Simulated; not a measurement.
# Starting-point dependence of the GW gap of CaSnO3 (Megawite)

How much of the starting functional survives in the G0W0 gap of CaSnO3 (Megawite)?

Calculated with an electronic-structure code; G0W0 on several functionals, plane waves, PAW.

Report form: the programs' logs are mostly left out.

In doubt: masses and optical values from hybrid runs of this build are listed as unsure (steps 3, 4), which bears on the screening that GW takes from such a start.

## Step 1: The starting structure

The structure is orthorhombic, space group Pnma (No. 62). Conventional cell: a = 5.681 Å, b = 7.906 Å, c = 5.532 Å, α = 90.00°, β = 90.00°, γ = 90.00°. Nearest to Ca lie 8 O at 2.34 to 2.79 Å. Sn has 6 O at 2.06 Å nearest. O has 2 Sn at 2.06 Å and 2 Ca at 2.34 to 2.41 Å nearest. O has 2 Sn at 2.06 Å and 3 Ca at 2.36 to 2.79 Å nearest. Farther neighbours and most contacts between anions are not listed.

The cell and positions come from the Crystallography Open Database and are kept as given unless a step says otherwise. The default PAW set here is soft_2. Its files were made with PBE.

## Step 2: G0W0 on LDA

Now the one-shot GW correction: screening in the RPA, then the self-energy of the levels asked for.

This step: G0W0 on LDA, plane waves, PAW.

Contents of input.yaml:

```yaml
crystal:
  lattice:
    - [5.681, 0.0, 0.0]
    - [0.0, 7.906, 0.0]
    - [0.0, 0.0, 5.532]
  atoms:
    - { symbol: Ca, position: [0.0509, 0.25, 0.9869] }
    - { symbol: Ca, position: [0.9491, 0.75, 0.0131] }
    - { symbol: Ca, position: [0.4491, 0.75, 0.4869] }
    - { symbol: Ca, position: [0.5509, 0.25, 0.5131] }
    - { symbol: Sn, position: [0.5, 0.0, 0.0] }
    - { symbol: Sn, position: [0.5, 0.5, 0.0] }
    - { symbol: Sn, position: [0.0, 0.0, 0.5] }
    - { symbol: Sn, position: [0.0, 0.5, 0.5] }
    - { symbol: O, position: [0.4615, 0.25, 0.0994] }
    - { symbol: O, position: [0.5385, 0.75, 0.9006] }
    - { symbol: O, position: [0.0385, 0.75, 0.5994] }
    - { symbol: O, position: [0.9615, 0.25, 0.4006] }
    - { symbol: O, position: [0.2981, 0.0514, 0.6992] }
    - { symbol: O, position: [0.7019, 0.5514, 0.3008] }
    - { symbol: O, position: [0.2019, 0.9486, 0.1992] }
    - { symbol: O, position: [0.7981, 0.4486, 0.8008] }
    - { symbol: O, position: [0.7019, 0.9486, 0.3008] }
    - { symbol: O, position: [0.2981, 0.4486, 0.6992] }
    - { symbol: O, position: [0.7981, 0.0514, 0.8008] }
    - { symbol: O, position: [0.2019, 0.5514, 0.1992] }
kpoints:
  mp_grid: { grid: [2, 2, 2] }
hamiltonian:
  xc: lda
scf:
  occupations: { method: fixed }
gw:
  n_empty_bands: 434
  ecut_chi: 84
  qp_bands: [v4, c4]
  qp_kpoints: band_edges
  screening: { model: contour_deformation }
```

On the command line:

```
dft run input.yaml --threads 24 --pin off --max-ram 82944MiB --backend cuda --events-out ev --progress --plain --runs-dir out --devices 1 --max-vram 78GiB
```

Run time: 4.8 s. Hardware: 1 × NVIDIA GB200 (shared by 2 runs) with 24 threads of Arm Neoverse V2, shared host; peak memory 1.9 GiB.

This step gave:

```
bands summed                                 : 518
RPA ε∞ on this mesh (eigenvalues)            : 4.422, 4.430, 4.619
plane waves in the screening matrix          : 427
q-points in the mesh                         : 8
G0W0 gap on the mesh                         : 4.112 eV
k of the valence top                         : -0.5, 0, -0.5
k of the conduction bottom                   : 0, 0, 0
starting gap on the mesh                     : 2.523 eV
Z at the valence top                         : 0.7519
Z at the conduction bottom                   : 0.8047
least direct G0W0 gap on the computed points : 4.205 eV
```

The gap on the mesh goes from 2.52 eV to 4.11 eV, a correction of +1.59 eV. Between the two edge states, bare exchange in place of the xc potential would open the gap by 9.21 eV, and correlation takes back 7.62 eV.

## Step 3: G0W0 on HSE06

One-shot GW remembers its start. Another functional's orbitals and levels show by how much.

This step: G0W0 on HSE06, plane waves, PAW.

Edit input.yaml of step 2 so:

```diff
@@ -29,3 +29,3 @@
 hamiltonian:
-  xc: lda
+  xc: hse06
 scf:
```

Wall time 25 s (1 × NVIDIA GB200 (shared by 2 runs) with 24 threads); peak memory 2.6 GiB.

Numbers from this step:

- bands summed: 518
- RPA ε∞ on this mesh (eigenvalues): 3.343, 3.375, 3.450
- plane waves in the screening matrix: 427
- q-points in the mesh: 8
- G0W0 gap on the mesh: 4.958 eV
- k of the valence top: -0.5, 0, -0.5
- k of the conduction bottom: 0, 0, 0
- starting gap on the mesh: 4.167 eV
- Z at the valence top: 0.7947
- Z at the conduction bottom: 0.8451
- least direct G0W0 gap on the computed points: 5.035 eV

Against the run with 2×2×2 mesh, 434 empty bands, screening to 84 eV on LDA, the gap moves by +0.85 eV, while the start moved by +1.64 eV.

## Step 4: G0W0 on PBE0

This step: G0W0 on PBE0, plane waves, PAW.

Edit input.yaml of step 3 so:

```diff
@@ -29,3 +29,3 @@
 hamiltonian:
-  xc: hse06
+  xc: pbe0
 scf:
```

Wall time 25 s (1 × NVIDIA GB200 (shared by 2 runs) with 24 threads); peak memory 2.5 GiB.

This step gave:

* bands summed: 518
* RPA ε∞ on this mesh (eigenvalues): 3.180, 3.208, 3.270
* plane waves in the screening matrix: 427
* G0W0 gap on the mesh: 5.168 eV
* k of the valence top: -0.5, 0, -0.5
* k of the conduction bottom: 0, 0, 0
* starting gap on the mesh: 4.905 eV
* least direct G0W0 gap on the computed points: 5.241 eV

Against the run with 2×2×2 mesh, 434 empty bands, screening to 84 eV on HSE06, the gap moves by +0.21 eV, while the start moved by +0.74 eV.

## Step 5: Side by side

All on the 2×2×2 mesh with 434 empty bands and screening to 84 eV. Times are wall times on 1 × NVIDIA GB200 (shared by 2 runs) with 24 threads of Arm Neoverse V2, shared host, good to a factor of about two.

| start | starting gap (eV) | shift (eV) | G0W0 gap (eV) | RPA ε∞ (harmonic mean) | Z (valence, conduction) | time |
| --- | --- | --- | --- | --- | --- | --- |
| LDA | 2.52 | +1.59 | 4.11 | 4.49 | 0.75, 0.80 | 4.8 s |
| HSE06 | 4.17 | +0.79 | 4.96 | 3.39 | 0.79, 0.85 | 25 s |
| PBE0 | 4.90 | +0.26 | 5.17 | 3.22 | 0.81, 0.85 | 25 s |

The parts of the quasiparticle energy at the two band edges (eV; QP = start + Σx + Σc − Vxc):

| run | edge | start | Σx | Σc | Vxc | Z | QP |
| --- | --- | --- | --- | --- | --- | --- | --- |
| LDA | valence top | 8.34 | -26.14 | 4.88 | -20.85 | 0.75 | 7.93 |
| LDA | conduction bottom | 10.86 | -15.49 | -2.75 | -19.41 | 0.80 | 12.04 |
| HSE06 | valence top | 7.55 | -26.32 | 4.43 | -22.00 | 0.79 | 7.67 |
| HSE06 | conduction bottom | 11.72 | -14.12 | -3.04 | -18.06 | 0.85 | 12.63 |
| PBE0 | valence top | 7.15 | -26.32 | 4.30 | -22.41 | 0.81 | 7.54 |
| PBE0 | conduction bottom | 12.06 | -14.07 | -2.98 | -17.70 | 0.85 | 12.70 |

For a hybrid start, Vxc holds its share of exact exchange.

## Step 6: Summary of results

```yaml
g0w0_lda: 4.11 eV (start 2.52 eV)
g0w0_hse06: 4.96 eV (start 4.17 eV)
g0w0_pbe0: 5.17 eV (start 4.90 eV)
known_limits: not at the basis limit; no spin-orbit coupling; coarse k mesh
```

In words: The starting gaps span 2.38 eV and the G0W0 gaps 1.06 eV. Between LDA and PBE0, 1.06 eV of the 2.38 eV survives, 44 %. PBE0 screens less than LDA (ε∞ 3.22 against 4.49). Of the 1.06 eV by which its G0W0 gap is higher, the correlation part gives +0.35 eV, and exchange with the one-particle terms, which follow the orbitals, +0.71 eV. The smallest correction, +0.26 eV, is on PBE0, the start nearest to reproducing itself. Bands and cutoff are finite, so the gap is not at the basis limit. The miss can reach some tenths of an eV and take either sign; the mesh is an error of its own. The 2×2×2 mesh is coarse for this cell (its supercell is 11 Å along the shortest edge). The RPA ε∞ on it, from the LDA start, is 4.42, 4.43 and 4.62; such meshes misread the long-range screening, most where the gap is narrow. The program warns that the mesh is coarse for exact exchange, which bears on the hybrid start's gap. The many-body steps are scalar-relativistic: spin-orbit coupling is not in them.

[Paths, hosts, dates, memory and timing lines, banners, echoed tables and standing remarks are left out of the program output.]

[Logs are printed without paths, hosts, clocks, repeated set-up lines and the standing remarks that a program may print on its own settings, such as how far it seeks lower states.]

[Runs of the session that timed out or met a known fault of the program may be left out.]

[Cells called generated may have been cut or substituted from an entry of the Crystallography Open Database or the Materials Project.]

[Hosts, paths, dates, database ids (printed as entryN), source tags and the programs' standing remarks are cut or masked in the printed files.]
